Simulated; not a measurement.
System: Cobalt, space group P6_3/mmc.

The structure is hexagonal, space group P6_3/mmc (No. 194). Conventional cell: a = 2.507 Å, b = 2.507 Å, c = 4.070 Å, α = 90.00°, β = 90.00°, γ = 120.00°. Nearest to Co lie 12 Co at 2.50 to 2.51 Å.

```
Co
1.0
     2.50740    0.00000    0.00000
    -2.50740    4.34294    0.00000
     0.00000    0.00000    4.06990
Co
4
Cartesian
  0.0000 1.4476 1.0175
  -1.2537 3.6191 1.0175
  1.2537 0.7238 3.0524
  0.0000 2.8953 3.0524
```

Computed with an electronic-structure code: PBE; plane-wave spin-polarised DFT, collinear, PAW, self-consistent single point; PAW set soft_1. Settings: cutoff 420 eV, 14×7×8 k-mesh, Fermi-Dirac occupations, smearing width 0.05 eV, search for lower states off, initial order antiferro q=(0,1/2,0) +--+, supercell matrix ([1, 0, 0], [0, 2, 0], [0, 0, 1]), start orbitals atoms, PAW set soft 1, starting moments 2 -2 -2 2 μB. Functional: PBE. The cell is a database entry; whether it is the phase that this substance takes at low temperature was not checked, so the results belong to this structure alone. The program's own search for lower states was off in the run that this rests on.

In doubt: warnings of the run leave room for a lower electronic state, so energies may not be the lowest and differences between runs may mislead.

Give the site moment at this level of theory.

Opposed moments of equal size cancel, so the cell has no net moment. Symmetry leaves 1 kind of site among the 4 atoms, and equivalent atoms carry values of equal size. Of the site moment by atom, the largest in size is -0.860 μB, on Co2.

Site moment by atom:

```
atom  site moment (μB)
 Co1             0.860
 Co2            -0.860
 Co3            -0.860
 Co4             0.860
```

Cost of the run (SCF, PBE, spin-polarised, Co, 4 atoms, k-mesh 14×7×8, cutoff 420 eV): 14 s of wall time on 4 threads of Intel Xeon Platinum 8581C at 2.10GHz (Emerald Rapids), shared host.

[Logs and program files are shortened in this print: banners, set-up blocks, solver, clock and traceback lines can be left out without a mark of their own.]

[Logs are printed without paths, hosts, clocks, repeated set-up lines and the standing remarks that a program may print on its own settings, such as how far it seeks lower states.]

[Hosts, paths, dates, database ids (printed as entryN), source tags and the programs' standing remarks are cut or masked in the printed files.]

[Where a cell is said to come from a database of computed structures, the database is the Materials Project.]
